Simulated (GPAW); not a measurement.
Consider Ca3GeO (Pm-3m).

```
Ge Ca O
1.0
     4.72800    0.00000    0.00000
     0.00000    4.72800    0.00000
     0.00000    0.00000    4.72800
Ge Ca O
1 3 1
Direct
  0.00000 0.00000 0.00000
  0.50000 0.00000 0.50000
  0.00000 0.50000 0.50000
  0.50000 0.50000 0.00000
  0.50000 0.50000 0.50000
```

Absorber: atom 5, with 6 Ca at 2.36 Å (octahedral, site symmetry m-3m). Method: GPAW, LDA, excited-electron core hole (neutral cell), 10-atom cell with 6.7 Å between holes, 5×5×5 k points, dipole transitions, Gaussian full width 0.9 eV up to 4 eV, rising linearly to 3.5 eV at 25 eV.

Q: Predict the near-edge structure at the O K edge.

Main maxima up to 24 eV above the zero (height): 0.8 eV (1.95), 3.9 eV (2.90), 6.9 eV (1.19), 14.0 eV (1.01) and 21.2 eV (1.09). A K edge sees empty p states on the absorber. The total-energy difference is 535.36 eV. One term is added: -8.83 eV, since the hole is spin-paired here and a spin-polarised one costs that much less in the free atom (computed apart). The photon energy is then 526.53 eV. The functional leaves an error in such absolute values: in the free atom LDA prices this hole 4.1 eV below PBE (computed apart), and PBE is itself good to a few eV.

The O K spectrum (energy from the lowest empty level; intensity scaled to a mean of 1 over the first 20 eV):

```csv
E (eV),intensity
-2.0,0.00
-1.0,0.00
0.0,0.71
1.0,1.90
2.0,1.22
3.0,1.10
4.0,2.89
5.0,1.77
6.0,0.66
7.0,1.17
8.0,0.43
9.0,0.29
10.0,0.46
11.0,0.59
12.0,0.71
13.0,0.90
14.0,1.01
15.0,0.92
16.0,0.78
17.0,0.71
18.0,0.72
19.0,0.81
20.0,0.98
21.0,1.08
22.0,1.07
23.0,1.04
24.0,0.98
25.0,0.90
26.0,0.86
27.0,0.84
```

The unit cell's mesh shows no gap over 0.35 eV. That is right for a metallic compound; for a small-gap or correlated insulator it would be the fault of the functional or of the assumed magnetic order, and the hole would be screened too well. The mesh is coarse (0.27 Å⁻¹ between points), so small maxima may be mesh ripples. The structure is a published determination, not relaxed.

Run times and hardware (GPAW, LDA, Ca3GeO, cutoff 500 eV), all on 2 MPI ranks of Arm Neoverse V1, shared host:

| run | atoms | k-mesh | spectrum's k-mesh | empty bands | core hole | wall time |
| --- | --- | --- | --- | --- | --- | --- |
| SCF | 5 | 5×5×5 | – | – | – | 11 s |
| core-level spectrum | 10 | 4×4×4 | 5×5×5 | 128 | XCH | 4.3 min |

[Banner, clock and machine lines of the logs are left out without a mark of their own.]

[Logs are printed without paths, hosts, clocks, repeated set-up lines and the standing remarks that a program may print on its own settings, such as how far it seeks lower states.]

[Hosts, paths, dates, database ids (printed as entryN), source tags and the programs' standing remarks are cut or masked in the printed files.]

[Lists of maxima count a maximum above −3 eV only where it reaches 4 % of the highest in the window and stands out from its surroundings by 2 % of it (1.5 % where it reaches 55 %); shoulders and weaker maxima are passed over, and of the rest the first, up to two pre-edge ones and the few strongest are named.]
